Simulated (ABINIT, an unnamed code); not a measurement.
# Quasiparticle gap of K2Te (Fm-3m) in ABINIT

Wanted: ground state, empty states, screening and self-energy for K2Te (Fm-3m).

Calculated with ABINIT 10.8.3; LDA and many-body steps on it, plane waves.

The database entry behind the starting cell differs from later determinations by our own check (0.1 to 0.3 % short, probably kX units), so it need not match the best structure at ambient conditions.

## 1. Starting point

It takes space group Fm-3m (No. 225, cubic). The conventional cell has a = 8.152 Å, b = 8.152 Å, c = 8.152 Å, α = 90.00°, β = 90.00°, γ = 90.00°. Nearest to K lie 4 Te at 3.53 Å. Nearest to Te lie 8 K at 3.53 Å. Farther neighbours and most contacts between anions are not listed.

The cell and positions come from the Crystallography Open Database and are kept as given unless a step says otherwise. Spin-orbit coupling is left out unless a step names it.

## 2. Ground state

This step: ABINIT 10.8.3; DFT, LDA, plane waves, norm-conserving pseudopotentials.

The ground-state density comes first.

The input, run.abi:

```
acell 3*1.0 Angstrom
rprim 
  -0.000000000000 4.076000000000 4.076000000000
  4.076000000000 -0.000000000000 4.076000000000
  4.076000000000 4.076000000000 -0.000000000000
ntypat 2
znucl 19 52
natom 3
typat 1 1 2
xred 
  0.250000000000 0.250000000000 0.250000000000
  0.750000000000 0.750000000000 0.750000000000
  0.000000000000 0.000000000000 0.000000000000
pp_dirpath "pseudos"
pseudos "K.upf, Te.upf"
ecut 39
ngkpt 4 4 4
nshiftk 1
shiftk 0 0 0
kptopt 1
chksymbreak 0
nband 26
occopt 1
tolvrs 1e-10
nstep 60
prtwf 0
optforces 0
optstress 0
indata_prefix "in"
outdata_prefix "out"
tmpdata_prefix "tmp"
```

Run with:

```bash
OMP_NUM_THREADS=1 mpirun -n 4 abinit run.abi > log
```

Numbers of over 12 decimals in the logs are rounded to 6 here.

Output:

```text
.Version 10.8.3 of ABINIT. v10.8.2 released Aug 2026.

 Symmetries : space group Fm -3 m (#225); Bravais cF (face-center cubic)
================================================================================
 Values of the parameters that define the memory need of the present run
     intxc =       0    ionmov =       0      iscf =       7    lmnmax =       6
     lnmax =       6     mgfft =      64  mpssoang =       3    mqgrid =    3001
     natom =       3  nloc_mem =       1    nspden =       1   nspinor =       1
    nsppol =       1      nsym =      48    n1xccc =    2501    ntypat =       2
    occopt =       1   xclevel =       1
-    mband =          26        mffmem =           1         mkmem =           2
       mpw =       10645          nfft =      262144          nkpt =           8
================================================================================
  Rough estimation (10% accuracy) of disk space for files :
================================================================================

--------------------------------------------------------------------------------
------------- Echo of variables that govern the present computation ------------
--------------------------------------------------------------------------------
 -outvars: echo values of preprocessed input variables --------
            acell      1.8897261259E+00  1.8897261259E+00  1.8897261259E+00 Bohr

      chksymbreak           0
             ecut      3.90000000E+01 Hartree
-          fftalg         312

              ixc       -1012
              kpt      0.00000000E+00  0.00000000E+00  0.00000000E+00
                       2.50000000E-01  0.00000000E+00  0.00000000E+00
                       5.00000000E-01  0.00000000E+00  0.00000000E+00
                       2.50000000E-01  2.50000000E-01  0.00000000E+00
                       5.00000000E-01  2.50000000E-01  0.00000000E+00
                      -2.50000000E-01  2.50000000E-01  0.00000000E+00
                       5.00000000E-01  5.00000000E-01  0.00000000E+00
                      -2.50000000E-01  5.00000000E-01  2.50000000E-01
         kptrlatt        4    0    0      0    4    0      0    0    4
          kptrlen      4.35720539E+01
P           mkmem           2
            natom           3
            nband          26
            ngfft          64      64      64
             nkpt           8
            nstep          60
             nsym          48
           ntypat           2
              occ      2.000000  2.000000  2.000000  2.000000  2.000000  2.000000
                       2.000000  2.000000  2.000000  2.000000  2.000000  2.000000
                       2.000000  2.000000  2.000000  2.000000  2.000000  2.000000
                       2.000000  2.000000  2.000000  0.000000  0.000000  0.000000
                       0.000000  0.000000
        optforces           0
        optstress           0
            prtwf           0
            rprim     -0.0000000000E+00  4.0760000000E+00  4.0760000000E+00
                       4.0760000000E+00 -0.0000000000E+00  4.0760000000E+00
                       4.0760000000E+00  4.0760000000E+00 -0.0000000000E+00
          spgroup         225

           tolvrs      1.00000000E-10

             xred      2.5000000000E-01  2.5000000000E-01  2.5000000000E-01
                       7.5000000000E-01  7.5000000000E-01  7.5000000000E-01
[...]
znucl       19.00000   52.00000

================================================================================

 chkinp: Checking input parameters for consistency.

================================================================================
== DATASET  1 ==================================================================
-   mpi_nproc: 4, omp_nthreads: 1 (-1 if OMP is not activated)

--- !DatasetInfo
iteration_state: {dtset: 1, }
dimensions: {natom: 3, nkpt: 8, mband: 26, nsppol: 1, nspinor: 1, nspden: 1, mpw: 10645, }
cutoff_energies: {ecut:  39.0, pawecutdg:  -1.0, }
electrons: {nelect:   4.20000000E+01, charge:   0.00000000E+00, occopt:   1.00000000E+00, tsmear:   1.00000000E-02, }

 Real(R)+Recip(G) space primitive vectors, cartesian coordinates (Bohr,Bohr^-1):
 R(1)=  0.0000000  7.7025237  7.7025237  G(1)= -0.0649138  0.0649138  0.0649138
 R(2)=  7.7025237  0.0000000  7.7025237  G(2)=  0.0649138 -0.0649138  0.0649138
 R(3)=  7.7025237  7.7025237  0.0000000  G(3)=  0.0649138  0.0649138 -0.0649138
 Unit cell volume ucvol=  9.1396407E+02 bohr^3
 Angles (23,13,12)=  6.00000000E+01  6.00000000E+01  6.00000000E+01 degrees

 getcut: wavevector=  0.0000  0.0000  0.0000  ngfft=  64  64  64
         ecut(hartree)=     39.000   => boxcut(ratio)=   2.08994

--- Pseudopotential description ------------------------------------------------
- K Generated using ONCVPSP code by D. R. Hamann
- 19.00000   9.00000  180309                  znucl, zion, pspdat
12 -1012 2 -1 2170                            pspcod,pspxc,lmax,lloc,mmax
     nproj     2     2     2
  pspatm : epsatm=    8.21740868
         --- l  ekb(1:nproj) -->
[...]
pspatm: atomic psp has been read  and splines computed

- Te Generated using ONCVPSP code by D. R. Hamann
- 52.00000  24.00000  180309                  znucl, zion, pspdat
12 -1012 2 -1 1278                            pspcod,pspxc,lmax,lloc,mmax
     nproj     2     2     2
  pspatm : epsatm=   29.40961451
         --- l  ekb(1:nproj) -->
[...]
pspatm: atomic psp has been read  and splines computed

   1.92546614E+03                                ecore*ucvol(ha*bohr**3)
--------------------------------------------------------------------------------

_setup2: Arith. and geom. avg. npw (full set) are   10632.922   10632.887

================================================================================

--- !BeginCycle
iteration_state: {dtset: 1, }
solver: {iscf: 7, nstep: 60, nline: 4, wfoptalg: 0, }
tolerances: {tolvrs: 1.00E-10, }

     iter   Etot(hartree)      deltaE(h)  residm     vres2
 ETOT  1  -339.87273783378    -3.399E+02 8.009E-01 1.052E+02
 ETOT  2  -340.89727213274    -1.025E+00 3.970E-03 1.981E+02
 ETOT  3  -340.88772122536     9.551E-03 1.332E-03 3.616E+02
 ETOT  4  -340.90807956181    -2.036E-02 6.114E-04 8.848E+00
 ETOT  5  -340.90847351145    -3.939E-04 8.847E-04 2.970E+00
 ETOT  6  -340.90863742484    -1.639E-04 2.929E-04 5.992E-02
 ETOT  7  -340.90863891268    -1.488E-06 5.595E-04 1.861E-02
 ETOT  8  -340.90863911930    -2.066E-07 1.410E-04 1.474E-02
 ETOT  9  -340.90863997299    -8.537E-07 1.880E-04 8.606E-06
 ETOT 10  -340.90863997492    -1.927E-09 4.019E-05 3.532E-07
 ETOT 11  -340.90863997493    -1.035E-11 9.173E-05 4.254E-08
 ETOT 12  -340.90863997492     6.480E-12 2.313E-05 1.351E-09
 ETOT 13  -340.90863997495    -2.620E-11 6.954E-05 1.665E-10
 ETOT 14  -340.90863997496    -1.370E-11 1.680E-05 2.742E-13

 At SCF step   14       vres2   =  2.74E-13 < tolvrs=  1.00E-10 =>converged.

--- !ResultsGS
iteration_state: {dtset: 1, }
comment   : Summary of ground state results
lattice_vectors:
- [ -0.0000000,   7.7025237,   7.7025237, ]
- [  7.7025237,  -0.0000000,   7.7025237, ]
- [  7.7025237,   7.7025237,  -0.0000000, ]
lattice_lengths: [  10.89301,   10.89301,   10.89301, ]
lattice_angles: [ 60.000,  60.000,  60.000, ] # degrees, (23, 13, 12)
lattice_volume:   9.1396407E+02
convergence: {deltae: -1.370E-11, res2:  2.742E-13, residm:  1.680E-05, diffor:  0.000E+00, }
etotal    :  -3.40908640E+02
entropy   :   0.00000000E+00
fermie    :   4.97128883E-02
cartesian_stress_tensor: null
pressure_GPa: null
xred      :
- [  2.5000E-01,   2.5000E-01,   2.5000E-01,  K]
- [  7.5000E-01,   7.5000E-01,   7.5000E-01,  K]
- [  0.0000E+00,   0.0000E+00,   0.0000E+00, Te]
cartesian_forces: null
force_length_stats: {min: null, max: null, mean: null, }

 Integrated electronic density in atomic spheres:
 ------------------------------------------------
 Atom  Sphere_radius  Integrated_density
[...]
2        2.00000          6.92109442
    3        2.00000         19.98783722
================================================================================

 ----iterations are completed or convergence reached----

 Mean square residual over all n,k,spin=   11.820E-08; max=  16.797E-06
 reduced coordinates (array xred) for    3 atoms
       0.250000000000      0.250000000000      0.250000000000
       0.750000000000      0.750000000000      0.750000000000
       0.000000000000      0.000000000000      0.000000000000
 rms dE/dt=  0.0000E+00; max dE/dt=  0.0000E+00; dE/dt below (all hartree)
    1       0.000000000000      0.000000000000      0.000000000000
    2       0.000000000000      0.000000000000      0.000000000000
    3       0.000000000000      0.000000000000      0.000000000000

 cartesian coordinates (angstrom) at end:
    1      2.038000     2.038000     2.038000
    2      6.114000     6.114000     6.114000
    3      0.000000     0.000000     0.000000
 length scales=  1.889726125908  1.889726125908  1.889726125908 bohr
              =  1.000000000000  1.000000000000  1.000000000000 angstroms
 prteigrs : about to open file out_EIG
 Fermi (or HOMO) energy (hartree) =   0.04971   Average Vxc (hartree)=  -0.27504
 Eigenvalues (hartree) for nkpt=   8  k points:
 kpt#   1, nband= 26, wtk=  0.01563, kpt=  0.0000  0.0000  0.0000 (reduced coord)
  -5.70096   -3.87027   -3.87027   -3.87027   -1.20484   -1.20484   -1.20484   -1.20467
  -1.20467   -1.02369   -1.02265   -0.42631   -0.42631   -0.42631   -0.42214   -0.42214
  -0.42214   -0.26773    0.04756    0.04756    0.04756    0.12181    0.22810    0.22810
   0.28464    0.28464
 prteigrs : prtvol=0 or 1, do not print more k-points.

--- !EnergyTerms
iteration_state     : {dtset: 1, }
comment             : Components of total free energy in Hartree
kinetic             :  1.14895398761638E+02
hartree             :  1.40743138792827E+02
xc                  : -4.90516036241099E+01
Ewald energy        : -1.38040393894172E+02
psp_core            :  2.10671972603487E+00
local_psp           : -4.04384458151742E+02
non_local_psp       : -7.17744158543639E+00
total_energy        : -3.40908639974960E+02
total_energy_eV     : -9.27659667695071E+03
band_energy         : -5.61431437682309E+01

== END DATASET(S) ==============================================================
================================================================================

 -outvars: echo values of variables after computation  --------
           etotal     -3.4090863997E+02
            nband          26
             nkpt           8
          spgroup         225
 [... the other variables as echoed above ...]

 Calculation completed.
```

Wall time 47 s (4 MPI ranks of Intel Xeon Platinum 8259CL at 2.50GHz (Skylake/Cascade Lake), shared host); peak memory 0.54 GiB; 3.1 min of CPU time.

Numbers from this step:

| Property | Result |
| --- | --- |
| total energy | -9276.5967 eV |
| gap | 1.962 eV |
| k of the valence top | 0.5, 0, 0 |
| k of the conduction bottom | 0, 0, 0 |
| least direct gap | 2.020 eV |

The gap is indirect, with the least direct gap 0.06 eV higher.

[end of part 1 of 3]

[Paths, hosts, dates, memory and timing lines, banners, echoed tables and standing remarks are left out of the program output.]

[Logs are printed without paths, hosts, clocks, repeated set-up lines and the standing remarks that a program may print on its own settings, such as how far it seeks lower states.]

[Runs of the session that timed out or met a known fault of the program may be left out.]

[Hosts, paths, dates, database ids (printed as entryN), source tags and the programs' standing remarks are cut or masked in the printed files.]

[G0W0 gaps are taken among the corrected bands and points alone; a level outside them can change the order at an edge.]

[Where the unnamed code stands beside ABINIT at settings called matched, ABINIT's density can come from a denser mesh and the files from another edition; pairs whose starting gaps differed by over 0.03 eV were left out, so agreement reads better than it is.]
